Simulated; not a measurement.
# ZnO (P6_3mc): V_O, q = +1, part 2 of 2

Aim: the structure, spin and electronic states of V_O in ZnO (P6_3mc) with charge +1. The model is a cell of 72 host atoms with 1 O taken out.

Plane-wave PAW DFT, r2SCAN; relaxation and single points of a defect supercell at fixed charge in a uniform background.

So far: Set-up; Relaxing the atoms, r2SCAN.

## 3. Single point

Level of this step: plane-wave PAW DFT, r2SCAN; single point of a charged defect supercell on the structure relaxed with r2SCAN; PAW set soft_1.

Defect states can disperse in a cell of this size, so the energy is taken again at a 2×2×2 shifted mesh, on the relaxed structure. This run also reports how far each state near the gap is spread, and the spin density at the nuclei.

The sampling is now a 2×2×2 shifted mesh.

The input, qp1_M1.point/input.yaml:

```yaml
crystal:
  checkpoint: "../qp1_M1.relax.run"
  host: checkpoint
total_charge: 1
basis:
  ecutwfc: 500
  xc_grid: 2
hamiltonian:
  xc: r2scan
  pseudopotentials: { kind: paw, paw: { folder: soft_1 } }
kpoints:
  mp_grid: { grid: [2, 2, 2], shift: [0.5, 0.5, 0.5] }
magnetization:
  spin_polarized: true
  initial_magnetization: 1
  spin_locking: { lock_magnetization: hard }
scf:
  occupations: { method: fermi_dirac, width: 0.01 }
  max_iter: 60
output:
  forces: true
  eigenvalues: true
  charged_corrections:
    epsilon: [5.3, 5.3, 5.34]
    static_epsilon: [10.07, 10.07, 10.93]
    defect_position: [0.555556, 0.444444, 0.439946]
  eigenstates: { localisation: true }
  populations: true
  efg: {}
checkpoint:
  read: "../qp1_M1.relax.run"
  write: "../qp1_M1.point.run"
  compress: false
  write_wavefunctions: false
  write_every: 100000
```

Run with:

```
> dft run input.yaml --threads 4 --pin off --max-ram 15073MiB --backend cpu --events-out ev --progress --plain --runs-dir out
```

Numbers of over 12 decimals in the logs are rounded to 6 here.

The program printed:

```text
[...]
crystal.checkpoint: the structure is that of <dir>, a `relax` run, at its step 5: its result, under r2scan at a charge of 1 e; 71 atoms read, 0 with a starting moment; crystal.structure_sha256 for this input is
[...]
Crystal: 71 atoms, lattice volume = 850.248 Å³
Basis set: ecut = 500 eV, 21561 PW (Γ), exchange–correlation on 144×144×160 points (8 copies of the dense FFT grid, shifted against one another)
Bands: 392, of which v1, the nominal top of the filled ones, is band 321 counted from 1 (320 counted from 0)
Symmetry: 1 space group operations
[...]
k-points: 4 of 8 (time reversal used)
[...]
Stability of the state it starts from, as read at its close in the collinear treatment: not read, because the mixer in use, unlike msr1, does not test its closes by its own steps (another_mixer); its run was given moments
Starting moments: Σ|m| = 1 μB on 71 of 71 sites; this step starts from the density that it was given
[...]
SCF iter  10: F=-139654.936298 eV  HF=-139654.936298 eV  |F-HF|=1.57e-9  |Δ(HF+E_count)|=   5.06e-8  Δρ=1.23e-6 (↑1.17e-6 ↓1.23e-6)  dr2=3.57e-8  dr2_τ=4.36e-10  dr2_m=3.19e-10  M=1.000 μB ∫|m|=1.088 μB  ethr=1.56e-11  ⟨swp⟩=3.0  Hψ=8091  notcnv=0
SCF 1 converged in 10 iterations: F = -139654.936298 eV  dr2 = 3.57e-8
[...]
this state was not tested for a lower state beside it, because the mixer in use, unlike msr1, does not test its closes by its own steps (another_mixer; see scf.mixing.algorithm and scf.lower_state_search)
SCF converged after 10 iterations
Magnetization: 1.0000 μB (321.0000 up, 320.0000 down)
Absolute magnetization: 1.1010 μB (∫|ρ↑−ρ↓|, with the PAW one-centre terms)
[...]
Per-site moments (μB) at R_I (Å): [(0.000301297, 0.808588), (0.000382055, 0.810903), (0.024221, 0.798933), [... 68 left out ...]
Free energy (F): -139654.936298 eV
[...]
Internal energy: -139654.936298 eV  (E = F + TS)
E sigma→0 (E₀):  -139654.936298 eV
Fermi energy:    7.806384 (↑ 8.327524, ↓ 7.411936) eV
[...]
--- Forces (eV/Å), atoms counted from 1 ---
  atom   1  Zn    -0.01078156     0.00027934     0.00422129
  atom   2  Zn     0.00575423    -0.00668560     0.00920449
  [... 25 atoms left out ...]
  atom  28  O      0.00419263     0.01561261     0.00428240
  [... 1 atom left out ...]
  atom  30  Zn    -0.01176583    -0.03453244     0.00790124
  [... 1 atom left out ...]
  atom  32  O      0.00902261     0.00044052    -0.01418574
  atom  33  Zn     0.00352507     0.00066146    -0.04376694
  [... 1 atom left out ...]
  atom  35  O      0.00763888    -0.01089352     0.01200129
  [... 1 atom left out ...]
  atom  37  Zn    -0.03603517     0.01741518     0.01122865
  [... 1 atom left out ...]
  atom  39  O      0.01369773    -0.00489633    -0.01805939
  [... 19 atoms left out ...]
  atom  59  O     -0.01368491    -0.01090581    -0.00101055
  [... 1 atom left out ...]
  atom  61  Zn     0.02610569     0.02323992     0.00680302
  [... 1 atom left out ...]
  atom  63  O      0.00235877    -0.01097151    -0.01722317
  [... 8 atoms left out ...]
  max |Σ_I F_I| component: 3.28e-2 eV/Å
--- PAW observables at the nuclei: V_zz in 10²¹ V/m², potentials from the cell's mean, atoms counted from 1 ---
  [... 54 lines on atoms farther from the defect left out ...]
  atom  28  O  V_zz =    +1.531915   η = 0.0266   by run symmetry: allowed
            electrostatic potential = -623.660958 V   contact ρ = 2155.571831 e/Å³   contact ρ_s (e/Å³): all electrons +0.148128, valence +0.192911
  [... 2 lines on atoms farther from the defect left out ...]
  atom  30  Zn V_zz =   +11.799037   η = 0.0331   by run symmetry: allowed
[...]
atom  32  O  V_zz =    +1.340693   η = 0.3950   by run symmetry: allowed
[...]
atom  33  Zn V_zz =   +12.845507   η = 0.0012   by run symmetry: allowed
[...]
atom  35  O  V_zz =    +1.569685   η = 0.0325   by run symmetry: allowed
[...]
atom  37  Zn V_zz =   +11.670301   η = 0.0337   by run symmetry: allowed
[...]
atom  39  O  V_zz =    +1.358012   η = 0.3717   by run symmetry: allowed
[...]
atom  59  O  V_zz =    +1.533895   η = 0.0308   by run symmetry: allowed
[...]
atom  61  Zn V_zz =   +11.833792   η = 0.0325   by run symmetry: allowed
[...]
atom  63  O  V_zz =    +1.336962   η = 0.3905   by run symmetry: allowed
[...]
F Makov-Payne    = n/a  (the rows are of the electrons' constant alone; dft place-levels tells what screens the charge)
[...]
--- Band table (eV; the first three rows and the last of 8) ---
[...]
[... further k-points left out ...]
--- Löwdin populations: 71 sites ---
  site symbol       q [e]    m [muB]
     0     Zn     10.5131     0.0000
     1     Zn     10.5149     0.0004
  [... 25 atoms left out ...]
    27      O      7.3052     0.0281
  [... 1 atom left out ...]
    29     Zn     10.6630     0.0996
  [... 1 atom left out ...]
    31      O      7.3051     0.0276
    32     Zn     10.6537     0.0871
  [... 1 atom left out ...]
    34      O      7.3054     0.0282
  [... 1 atom left out ...]
    36     Zn     10.6650     0.1019
  [... 1 atom left out ...]
    38      O      7.3052     0.0278
  [... 19 atoms left out ...]
    58      O      7.3052     0.0281
  [... 1 atom left out ...]
    60     Zn     10.6626     0.0991
  [... 1 atom left out ...]
    62      O      7.3051     0.0275
  [... 8 atoms left out ...]
  spilling = 0.009422 (of n_electrons = 641.000000)
```

Run time: 6.2 min. Hardware: 4 threads of Arm Neoverse V2, shared host; peak memory 8.1 GiB.

Under r2SCAN at a 2×2×2 shifted mesh the largest force component on this structure is 0.04 eV/Å.

From eigenstates.tsv, first k-point; energies on the run's zero. The participation number counts the atoms that a state is spread over, of 71; bands count from 0.

```
spin  band  energy (eV)  occupation  participation  largest share on  share
down   314        6.343        1.00           47.1               O71   0.05
down   315        6.399        1.00           54.4               O46   0.04
down   316        6.417        1.00           50.8               O15   0.03
down   317        6.428        1.00           50.4               O31   0.05
down   318        6.553        1.00           54.6               O50   0.03
down   319        6.636        1.00           51.5               O23   0.04
down   320        8.321        0.00           14.0              Zn37   0.13
down   321        9.570        0.00           62.9              Zn61   0.04
down   322       10.181        0.00           54.0              Zn37   0.05
down   323       10.254        0.00           49.8              Zn33   0.05
down   324       10.858        0.00           55.4              Zn18   0.04
  up   315        6.386        1.00           53.5               O15   0.04
  up   316        6.406        1.00           49.9               O15   0.03
  up   317        6.417        1.00           49.6               O31   0.05
  up   318        6.542        1.00           54.0               O50   0.03
  up   319        6.627        1.00           50.4               O23   0.04
  up   320        7.545        1.00           13.4              Zn37   0.13
  up   321        9.488        0.00           64.5              Zn61   0.04
  up   322       10.125        0.00           49.5              Zn37   0.06
  up   323       10.179        0.00           45.9              Zn33   0.06
  up   324       10.811        0.00           54.9              Zn18   0.04
  up   325       10.976        0.00           28.7              Zn33   0.10
```

Under r2SCAN at the first k-point of a 2×2×2 shifted mesh, the highest filled state is spin up, spread over 13 of 71 atoms, and the lowest empty one, 0.78 eV above it, is spin down, spread over 14 of 71 atoms.

Valence electrons by atom (Löwdin), nearest atoms first, with the excess over far atoms of the same element, which can also hold differences between inequivalent host sites (the log counts sites from 0):

```
atom  distance from the centre (Å)  electrons  excess
Zn37                          2.03     10.665   0.149
Zn61                          2.05     10.663   0.146
Zn30                          2.05     10.663   0.147
Zn33                          2.06     10.654   0.137
 O59                          3.18      7.305  -0.005
 O35                          3.18      7.305  -0.005
 O39                          3.18      7.305  -0.005
 O28                          3.18      7.305  -0.005
```

The atoms' spheres hold 0.45 of the 1 μB, none over 0.03 μB.

Contact couplings A = (2/3) μ0 ge μB gN μN ρs / (2S h), for each element's most abundant magnetic isotope:

```
atom  isotope  distance from the centre (Å)  contact spin density (e/Å³)  A (MHz)
Zn37     67Zn                          2.03                         1.73     72.0
Zn30     67Zn                          2.05                         1.65     68.4
Zn61     67Zn                          2.05                         1.63     67.7
Zn33     67Zn                          2.06                         1.10     45.8
 O39      17O                          3.18                        0.158    -14.2
 O32      17O                          3.19                        0.156    -14.0
 O63      17O                          3.19                        0.156    -14.0
 O35      17O                          3.18                        0.150    -13.4
 O59      17O                          3.18                        0.149    -13.3
 O28      17O                          3.18                        0.148    -13.3
```

From the caveats of place-levels on the r2SCAN run of this state at a 2×2×2 shifted mesh, each cut to its opening words:

- charge +1 (1 μB): flagged: stability check not made

## 4. Results

```
charge                                                                 : +1
total moment                                                           : 1.00 μB, locked in the input
energy gained in the first finished relaxation of this state as set up : 1.07 eV, from the randomly displaced start
largest displacement from the ideal sites                              : 0.08 Å
atoms nearest to the centre                                            : Zn 2.03, Zn 2.05, Zn 2.05, Zn 2.06, O 3.18, O 3.18, O 3.18, O 3.18, O 3.19, O 3.19, O 3.21, O 3.21, O 3.22, O 3.22 Å
highest filled state at the first k-point                              : spin up, spread over 13 of 71 atoms
lowest empty state at the first k-point                                : 0.78 eV above it, spin down, spread over 14 of 71 atoms
largest contact hyperfine coupling                                     : 72 MHz (67Zn, Zn37)
```

What this shows: At charge +1 the cell relaxes by 1.07 eV from its start (a figure that depends in part on that start) in its first finished relaxation; after the last one (r2SCAN) atoms stand up to 0.08 Å from the ideal sites; at the first k-point the highest filled state is spread over 13 of 71 atoms and the lowest empty one lies 0.78 eV above it. place-levels (r2SCAN) holds charge +1 at 1 μB, and puts (+2/+1) at 0.95 eV (no change of the lowest state) and (+1/0) at 0.45 eV (no change of the lowest state) above the valence top, with a gap of 1.23 eV. The energy fell by 1.073 eV from the randomly displaced start; against the sites as typed, Zn33 ends farthest off, by 0.08 Å, once the mean shift is taken out. Against a neutral run at the same places, place-levels reads the difference in charge as narrow (1.34 Å where it is widest against the cell, wide from 1.46 Å); the carrier so read can be that of either run. Keep in mind: r2SCAN makes the gap too small and tends to spread out bound carriers.

[Logs are printed without paths, hosts, clocks, repeated set-up lines and the standing remarks that a program may print on its own settings, such as how far it seeks lower states.]

[Hosts, paths, dates, database ids (printed as entryN), source tags and the programs' standing remarks are cut or masked in the printed files.]

[A defect's name tells the site on which it was built; relaxed atoms can leave that site.]

[For some hosts the program warned that the k-mesh of the response run may be too coarse for force constants and the static dielectric constant; such warnings are not shown here.]
